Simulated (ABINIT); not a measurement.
## PtSeS (P3m1): a self-consistent loop beyond G0W0, cycle by cycle

Aim: iterate the self-energy on PtSeS (P3m1) and follow the gap from cycle to cycle.

Calculated with ABINIT 10.8.3; LDA and many-body steps on it, plane waves.

Most raw output is cut from this account.

## 1. The starting structure

Symmetry: P3m1, No. 156, trigonal system. The conventional cell has a = 3.682 Å, b = 3.682 Å, c = 5.426 Å, α = 90.00°, β = 90.00°, γ = 120.00°. Pt has 3 S at 2.44 Å and 3 Se at 2.51 Å nearest. Nearest to Se lie 3 Pt at 2.51 Å. S has 3 Pt at 2.44 Å nearest. Farther neighbours and most contacts between anions are not listed.

Coordinates:

```cif
data_structure
_symmetry_space_group_name_H-M 'P 1'
_symmetry_Int_Tables_number 1
_cell_length_a 3.6825
_cell_length_b 3.6825
_cell_length_c 5.4264
_cell_angle_alpha 90.000
_cell_angle_beta 90.000
_cell_angle_gamma 120.000
_cell_volume 63.73
loop_
_atom_site_label
_atom_site_type_symbol
_atom_site_fract_x
_atom_site_fract_y
_atom_site_fract_z
_atom_site_occupancy
Pt1 Pt 0.33333 0.66667 0.00807 1
Se2 Se 0.00000 0.00000 0.76167 1
S3 S 0.66667 0.33333 0.23026 1
```

The cell and positions are those that the Materials Project relaxed with its own functionals (PBE, PBE+U or r2SCAN), kept fixed. Spin-orbit coupling is left out unless a step names it.

## 2. Empty states on the mesh, 3×3×2 mesh, 72 bands

This step: ABINIT 10.8.3; DFT, LDA, plane waves, norm-conserving pseudopotentials.

The sums over transitions need many empty states on a uniform mesh; this step solves for them.

run.abi

```
acell 3*1.0 Angstrom
rprim 
  3.682483399834 -0.000000000008 0.000000000000
  -1.841241699910 3.189124173275 0.000000000000
  0.000000000000 0.000000000000 5.426380000000
ntypat 3
znucl 78 34 16
natom 3
typat 1 2 3
xred 
  0.333333333333 0.666666666667 0.008069000000
  -0.000000000000 0.000000000000 0.761670000000
  0.666666666667 0.333333333333 0.230261000000
pp_dirpath "pseudos"
pseudos "Pt.upf, Se.upf, S.upf"
ecut 48
ngkpt 3 3 2
nshiftk 1
shiftk 0 0 0
kptopt 1
chksymbreak 0
iscf -2
irdden 1
istwfk *1
nband 72
nbdbuf 6
tolwfr 1e-09
nstep 60
prtvol 0
indata_prefix "in"
outdata_prefix "out"
tmpdata_prefix "tmp"
```

The run is started by

```console
OMP_NUM_THREADS=1 mpirun -n 4 abinit run.abi > log
```

Elapsed: 45 s, on 4 MPI ranks of Intel Xeon Platinum 8259CL at 2.50GHz (Skylake/Cascade Lake), shared host; peak memory 0.38 GiB; 3 min of CPU time.

This step gave:

- gap: 0.3883 eV
- k of the valence top: 0, 0, 0
- k of the conduction bottom: 0.3333, 0.3333, 0
- least direct gap: 1.697 eV
- k points computed: 6
- lowest point of the top converged band, above the valence top: 35.50 eV

On this mesh the gap is 0.388 eV.

The density comes from a self-consistent run that is not shown.

## 3. Screening, 3×3×2 mesh, 66 bands, screening to 106.1 eV

The RPA dielectric matrix is built and inverted for each q.

This step: RPA screening on LDA, plane waves, norm-conserving pseudopotentials.

run.abi, as its differences from that of step 2:

```diff
@@ -21,10 +21,11 @@
 chksymbreak 0
-iscf -2
-irdden 1
 istwfk *1
-nband 72
-nbdbuf 6
-tolwfr 1e-09
-nstep 60
-prtvol 0
+occopt 1
+irdwfk 1
+optdriver 3
+nband 66
+ecuteps 3.9
+inclvkb 2
+awtr 1
+symchi 1
 indata_prefix "in"
```

Run time: 21 s. Hardware: 4 MPI ranks; peak memory 0.96 GiB.

Numbers from this step:

```
ε∞ with local fields, on this mesh, along the program's q direction : 12.83
the same without local fields                                       : 15.62
plasma frequency                                                    : 32.23 eV
plane waves in the screening matrix                                 : 159
```

Local fields lower ε∞ by 18 %. On a Γ-centred mesh this coarse the value itself is usually too large, while a short band sum pulls it down.

## 4. G0W0

The self-energy is evaluated for the states that the input lists, and the levels follow from it, in one-shot runs by the linearised quasiparticle equation.

This step: G0W0 on LDA, plane waves, norm-conserving pseudopotentials.

run.abi, as its differences from that of step 3:

```diff
@@ -24,8 +24,17 @@
 irdwfk 1
-optdriver 3
+optdriver 4
 nband 66
+gwcalctyp 0
+ecutsigx 48
+symsigma 1
+nkptgw 2
+kptgw 
+  0.0000000000 0.0000000000 0.0000000000
+  0.3333333333 0.3333333333 0.0000000000
+bdgw 
+  22 26
+  23 26
 ecuteps 3.9
-inclvkb 2
-awtr 1
-symchi 1
+irdscr 1
+ppmodel 1
 indata_prefix "in"
```

It took 7.7 s on 4 MPI ranks; peak memory 0.68 GiB; 30 s of CPU time.

Numbers from this step:

| Quantity | Value |
| --- | --- |
| G0W0 gap on the points computed | 1.163 eV |
| starting gap on the mesh | 0.3883 eV |
| k of the valence top | 0, 0, 0 |
| k of the conduction bottom | 0.3333, 0.3333, 0 |
| Z at the valence top | 0.786 |
| Z at the conduction bottom | 0.795 |
| least direct G0W0 gap on the computed points | 2.420 eV |

The gap on the mesh goes from 0.39 eV to 1.16 eV, a correction of +0.77 eV.

## 5. evGW0, cycle 1

This step: evGW0 on LDA, plane waves, norm-conserving pseudopotentials.

run.abi, as its differences from that of step 4:

```diff
@@ -26,12 +26,20 @@
 nband 66
-gwcalctyp 0
+gwcalctyp 10
 ecutsigx 48
 symsigma 1
-nkptgw 2
+nkptgw 6
 kptgw 
   0.0000000000 0.0000000000 0.0000000000
+  0.3333333333 0.0000000000 0.0000000000
   0.3333333333 0.3333333333 0.0000000000
+  0.0000000000 0.0000000000 0.5000000000
+  0.3333333333 0.0000000000 0.5000000000
+  0.3333333333 0.3333333333 0.5000000000
 bdgw 
-  22 26
-  23 26
+  16 28
+  16 28
+  16 28
+  16 28
+  16 28
+  16 28
 ecuteps 3.9
```

Elapsed: 37 s, on 4 MPI ranks; peak memory 1.2 GiB; 2.5 min of CPU time.

This step gave:

- quasiparticle gap on the mesh: 1.359 eV
- gap of the density functional on the mesh: 0.3883 eV
- k of the valence top: 0, 0, 0
- k of the conduction bottom: 0.3333, 0.3333, 0
- Z at the valence top: 0.786
- Z at the conduction bottom: 0.795
- least direct quasiparticle gap on the computed points: 2.598 eV

Against G0W0 in ABINIT (3×3×2 mesh, 66 bands, screening to 106.1 eV, Godby-Needs plasmon pole), the gap moves by +0.196 eV. This first cycle still uses the starting levels; it takes the full correction, at all points of the mesh, and its linearised value is 1.163 eV.

## 6. evGW0, cycle 2

The corrected levels of the last cycle go back in.

run.abi, as its differences from that of step 5:

```diff
@@ -47,2 +47,3 @@
 ppmodel 1
+irdqps 1
 indata_prefix "in"
```

It took 37 s on 4 MPI ranks; peak memory 1.2 GiB.

This step gave:

```yaml
quasiparticle_gap_on_the_mesh: 1.219 eV
gap_of_the_density_functional_on_the_mesh: 0.3883 eV
k_of_the_valence_top: 0, 0, 0
k_of_the_conduction_bottom: 0.3333, 0.3333, 0
least_direct_quasiparticle_gap_on_the_computed_points: 2.483 eV
```

Against the cycle before, the gap moves by −0.140 eV.

## 7. evGW0, cycle 3

run.abi is that of step 6.

Run time: 37 s. Hardware: 4 MPI ranks; peak memory 1.2 GiB.

Numbers from this step:

```yaml
quasiparticle_gap_on_the_mesh: 1.239 eV
gap_of_the_density_functional_on_the_mesh: 0.3883 eV
k_of_the_valence_top: 0, 0, 0
k_of_the_conduction_bottom: 0.3333, 0.3333, 0
least_direct_quasiparticle_gap_on_the_computed_points: 2.496 eV
```

Against the cycle before, the gap moves by +0.020 eV.

## 8. evGW0, cycle 4

run.abi is that of step 7.

Wall time 38 s (4 MPI ranks); peak memory 1.2 GiB; 2.5 min of CPU time.

Numbers from this step:

| Quantity | Value |
| --- | --- |
| quasiparticle gap on the mesh | 1.236 eV |
| gap of the density functional on the mesh | 0.3883 eV |
| k of the valence top | 0, 0, 0 |
| k of the conduction bottom | 0.3333, 0.3333, 0 |
| least direct quasiparticle gap on the computed points | 2.495 eV |

Against the cycle before, the gap moves by −0.003 eV.

## 9. Screening, 3×3×2 mesh, 66 bands, screening to 106.1 eV

This step: RPA screening on LDA, plane waves, norm-conserving pseudopotentials.

run.abi

```
acell 3*1.0 Angstrom
rprim 
  3.682483399834 -0.000000000008 0.000000000000
  -1.841241699910 3.189124173275 0.000000000000
  0.000000000000 0.000000000000 5.426380000000
ntypat 3
znucl 78 34 16
natom 3
typat 1 2 3
xred 
  0.333333333333 0.666666666667 0.008069000000
  -0.000000000000 0.000000000000 0.761670000000
  0.666666666667 0.333333333333 0.230261000000
pp_dirpath "pseudos"
pseudos "Pt.upf, Se.upf, S.upf"
ecut 48
ngkpt 3 3 2
nshiftk 1
shiftk 0 0 0
kptopt 1
chksymbreak 0
istwfk *1
occopt 1
irdwfk 1
optdriver 3
nband 66
ecuteps 3.9
inclvkb 2
awtr 1
symchi 1
gwcalctyp 10
mbpt_sciss 0.846 eV
nqptdm 1
qptdm 
  0 0 0
indata_prefix "in"
outdata_prefix "out"
tmpdata_prefix "tmp"
```

It took 13 s on 4 MPI ranks; peak memory 0.96 GiB; 49 s of CPU time.

This step gave:

| Property | Result |
| --- | --- |
| ε∞ with local fields, on this mesh, along the program's q direction | 10.46 |
| the same without local fields | 12.49 |
| plasma frequency | 32.23 eV |
| plane waves in the screening matrix | 159 |

This screening uses the functional's bands under a rigid shift, the mean opening of the cycle before.

## 10. Screening, 3×3×2 mesh, 66 bands, screening to 106.1 eV

This step: RPA screening on LDA from quasiparticle energies, plane waves, norm-conserving pseudopotentials.

run.abi, as its differences from that of step 9:

```diff
@@ -30,7 +30,11 @@
 symchi 1
+irdqps 1
 gwcalctyp 10
-mbpt_sciss 0.846 eV
-nqptdm 1
+nqptdm 5
 qptdm 
-  0 0 0
+  0.3333333333 0.0000000000 0.0000000000
+  0.3333333333 0.3333333333 0.0000000000
+  0.0000000000 0.0000000000 0.5000000000
+  0.3333333333 0.0000000000 0.5000000000
+  0.3333333333 0.3333333333 0.5000000000
 indata_prefix "in"
```

mrgscr.stdin

```
2
merged
q0_SCR
out_SCR
1
```

The run is started by

```console
OMP_NUM_THREADS=1 mpirun -n 4 abinit run.abi > log; mrgscr < mrgscr.stdin
```

Wall time 12 s (4 MPI ranks); peak memory 0.75 GiB.

This step gave:

```
plasma frequency                    : 32.23 eV
plane waves in the screening matrix : 159
```

This screening reads the quasiparticle levels of the cycle before.

## 11. evGW, cycle 1

This step: evGW on LDA, plane waves, norm-conserving pseudopotentials.

run.abi, as its differences from that of step 10:

```diff
@@ -24,12 +24,10 @@
 irdwfk 1
-optdriver 3
+optdriver 4
 nband 66
-ecuteps 3.9
-inclvkb 2
-awtr 1
-symchi 1
-irdqps 1
 gwcalctyp 10
-nqptdm 5
-qptdm 
+ecutsigx 48
+symsigma 1
+nkptgw 6
+kptgw 
+  0.0000000000 0.0000000000 0.0000000000
   0.3333333333 0.0000000000 0.0000000000
@@ -39,2 +37,13 @@
   0.3333333333 0.3333333333 0.5000000000
+bdgw 
+  16 28
+  16 28
+  16 28
+  16 28
+  16 28
+  16 28
+ecuteps 3.9
+irdscr 1
+ppmodel 1
+irdqps 1
 indata_prefix "in"
```

The run is started by

```console
OMP_NUM_THREADS=1 mpirun -n 4 abinit run.abi > log
```

Elapsed: 37 s, on 4 MPI ranks; peak memory 1.2 GiB; 2.5 min of CPU time.

Numbers from this step:

| Property | Result |
| --- | --- |
| quasiparticle gap on the mesh | 1.325 eV |
| gap of the density functional on the mesh | 0.3883 eV |
| k of the valence top | 0, 0, 0 |
| k of the conduction bottom | 0.3333, 0.3333, 0 |
| least direct quasiparticle gap on the computed points | 2.622 eV |

Against G0W0 in ABINIT (3×3×2 mesh, 66 bands, screening to 106.1 eV, Godby-Needs plasmon pole), the gap moves by +0.162 eV.

## 12. Screening, 3×3×2 mesh, 66 bands, screening to 106.1 eV

This step: RPA screening on LDA, plane waves, norm-conserving pseudopotentials.

run.abi

```
acell 3*1.0 Angstrom
rprim 
  3.682483399834 -0.000000000008 0.000000000000
  -1.841241699910 3.189124173275 0.000000000000
  0.000000000000 0.000000000000 5.426380000000
ntypat 3
znucl 78 34 16
natom 3
typat 1 2 3
xred 
  0.333333333333 0.666666666667 0.008069000000
  -0.000000000000 0.000000000000 0.761670000000
  0.666666666667 0.333333333333 0.230261000000
pp_dirpath "pseudos"
pseudos "Pt.upf, Se.upf, S.upf"
ecut 48
ngkpt 3 3 2
nshiftk 1
shiftk 0 0 0
kptopt 1
chksymbreak 0
istwfk *1
occopt 1
irdwfk 1
optdriver 3
nband 66
ecuteps 3.9
inclvkb 2
awtr 1
symchi 1
gwcalctyp 10
mbpt_sciss 0.963 eV
nqptdm 1
qptdm 
  0 0 0
indata_prefix "in"
outdata_prefix "out"
tmpdata_prefix "tmp"
```

Run time: 12 s. Hardware: 4 MPI ranks; peak memory 0.96 GiB; 49 s of CPU time.

Numbers from this step:

```yaml
eps_infinity_with_local_fields_on_this_mesh_along_the_program_s_q_direction: 10.22
the_same_without_local_fields: 12.17
plasma_frequency: 32.23 eV
plane_waves_in_the_screening_matrix: 159
```

This screening uses the functional's bands under a rigid shift, the mean opening of the cycle before.

## 13. Screening, 3×3×2 mesh, 66 bands, screening to 106.1 eV

This step: RPA screening on LDA from quasiparticle energies, plane waves, norm-conserving pseudopotentials.

run.abi, as its differences from that of step 12:

```diff
@@ -30,7 +30,11 @@
 symchi 1
+irdqps 1
 gwcalctyp 10
-mbpt_sciss 0.963 eV
-nqptdm 1
+nqptdm 5
 qptdm 
-  0 0 0
+  0.3333333333 0.0000000000 0.0000000000
+  0.3333333333 0.3333333333 0.0000000000
+  0.0000000000 0.0000000000 0.5000000000
+  0.3333333333 0.0000000000 0.5000000000
+  0.3333333333 0.3333333333 0.5000000000
 indata_prefix "in"
```

mrgscr.stdin is that of step 10.

The run is started by

```console
OMP_NUM_THREADS=1 mpirun -n 4 abinit run.abi > log; mrgscr < mrgscr.stdin
```

Wall time 13 s (4 MPI ranks); peak memory 0.75 GiB; 50 s of CPU time.

Numbers from this step:

```
plasma frequency                    : 32.23 eV
plane waves in the screening matrix : 159
```

This screening reads the quasiparticle levels of the cycle before.

## 14. evGW, cycle 2

This step: evGW on LDA, plane waves, norm-conserving pseudopotentials.

run.abi, as its differences from that of step 13:

```diff
@@ -24,12 +24,10 @@
 irdwfk 1
-optdriver 3
+optdriver 4
 nband 66
-ecuteps 3.9
-inclvkb 2
-awtr 1
-symchi 1
-irdqps 1
 gwcalctyp 10
-nqptdm 5
-qptdm 
+ecutsigx 48
+symsigma 1
+nkptgw 6
+kptgw 
+  0.0000000000 0.0000000000 0.0000000000
   0.3333333333 0.0000000000 0.0000000000
@@ -39,2 +37,13 @@
   0.3333333333 0.3333333333 0.5000000000
+bdgw 
+  16 28
+  16 28
+  16 28
+  16 28
+  16 28
+  16 28
+ecuteps 3.9
+irdscr 1
+ppmodel 1
+irdqps 1
 indata_prefix "in"
```

The run is started by

```console
OMP_NUM_THREADS=1 mpirun -n 4 abinit run.abi > log
```

Run time: 37 s. Hardware: 4 MPI ranks; peak memory 1.2 GiB; 2.4 min of CPU time.

Numbers from this step:

- quasiparticle gap on the mesh: 1.325 eV
- gap of the density functional on the mesh: 0.3883 eV
- k of the valence top: 0, 0, 0
- k of the conduction bottom: 0.3333, 0.3333, 0
- least direct quasiparticle gap on the computed points: 2.628 eV

Against the cycle before, the gap moves by +0.000 eV.

## 15. Side by side

Times are wall times on 4 MPI ranks of Intel Xeon Platinum 8259CL at 2.50GHz (Skylake/Cascade Lake), shared host, good to a factor of about two. A run's time includes the screening step that it read.

| run | mesh | bands | screening cutoff (eV) | DFT gap (eV) | gap on the mesh (eV) | direct (eV) | ε∞ used | time |
| --- | --- | --- | --- | --- | --- | --- | --- | --- |
| G0W0 | 3×3×2 | 66 | 106.1 | 0.388 | 1.163 | 2.420 | 12.83 | 28 s |
| evGW0, cycle 1 | 3×3×2 | 66 | 106.1 | 0.388 | 1.359 | 2.598 | 12.83 | 58 s |
| evGW0, cycle 2 | 3×3×2 | 66 | 106.1 | 0.388 | 1.219 | 2.483 | 12.83 | 58 s |
| evGW0, cycle 3 | 3×3×2 | 66 | 106.1 | 0.388 | 1.239 | 2.496 | 12.83 | 58 s |
| evGW0, cycle 4 | 3×3×2 | 66 | 106.1 | 0.388 | 1.236 | 2.495 | 12.83 | 58 s |
| evGW, cycle 1 | 3×3×2 | 66 | 106.1 | 0.388 | 1.325 | 2.622 | 10.46 | 62 s |
| evGW, cycle 2 | 3×3×2 | 66 | 106.1 | 0.388 | 1.325 | 2.628 | 10.22 | 62 s |

## 16. Results

| Item | Value |
| --- | --- |
| G0W0 | 1.163 eV |
| evGW0, cycle 1 | 1.359 eV |
| evGW0, cycle 2 | 1.219 eV |
| evGW0, cycle 3 | 1.239 eV |
| evGW0, cycle 4 | 1.236 eV |
| evGW, cycle 1 | 1.325 eV |
| evGW, cycle 2 | 1.325 eV |
| known limits | not at the basis limit; no spin polarisation; d states lean on the start; no spin-orbit coupling; coarse k mesh |

What this shows: Only the bands that the input lists are updated; the others, empty or deep, keep the functional's energies or take a rigid shift. The evGW loop starts from the last levels of evGW0, so its cycles and time come on top of those. evGW0 ends at 1.24 eV, +0.07 eV from G0W0, after 4 cycles that took 2.5 min beside the first screening; the last moved the gap by 0.003 eV. evGW ends at 1.33 eV, +0.16 eV from G0W0, after 2 cycles that took 2.1 min beside the first screening; the last moved the gap by 0.000 eV. The first cycle of evGW0 takes the full correction, without the factor Z, so it overshoots the one-shot value. Bands and cutoff are finite, so the gap is not at the basis limit. The miss can reach some tenths of an eV and take either sign; the mesh is an error of its own. The 3×3×2 mesh is coarse for this cell, which bears on the long-range parts of exchange and screening. In the updated screening the q = 0 part is built from Kohn-Sham bands under a rigid shift, the other q from the quasiparticle levels. The runs have no spin polarisation. For a closed low-spin shell that is the natural state; where a d or f shell is open it is a constraint, and the gap is then not the crystal's own. With d states at the gap, one-shot GW leans hard on its start. The many-body steps are scalar-relativistic: spin-orbit coupling is not in them.

[Paths, hosts, dates, memory and timing lines, banners, echoed tables and standing remarks are left out of the program output.]

[Logs are printed without paths, hosts, clocks, repeated set-up lines and the standing remarks that a program may print on its own settings, such as how far it seeks lower states.]

[Runs of the session that timed out or met a known fault of the program may be left out.]

[Hosts, paths, dates, database ids (printed as entryN), source tags and the programs' standing remarks are cut or masked in the printed files.]

[G0W0 gaps are taken among the corrected bands and points alone; a level outside them can change the order at an edge.]

[Where the unnamed code stands beside ABINIT at settings called matched, ABINIT's density can come from a denser mesh and the files from another edition; pairs whose starting gaps differed by over 0.03 eV were left out, so agreement reads better than it is.]
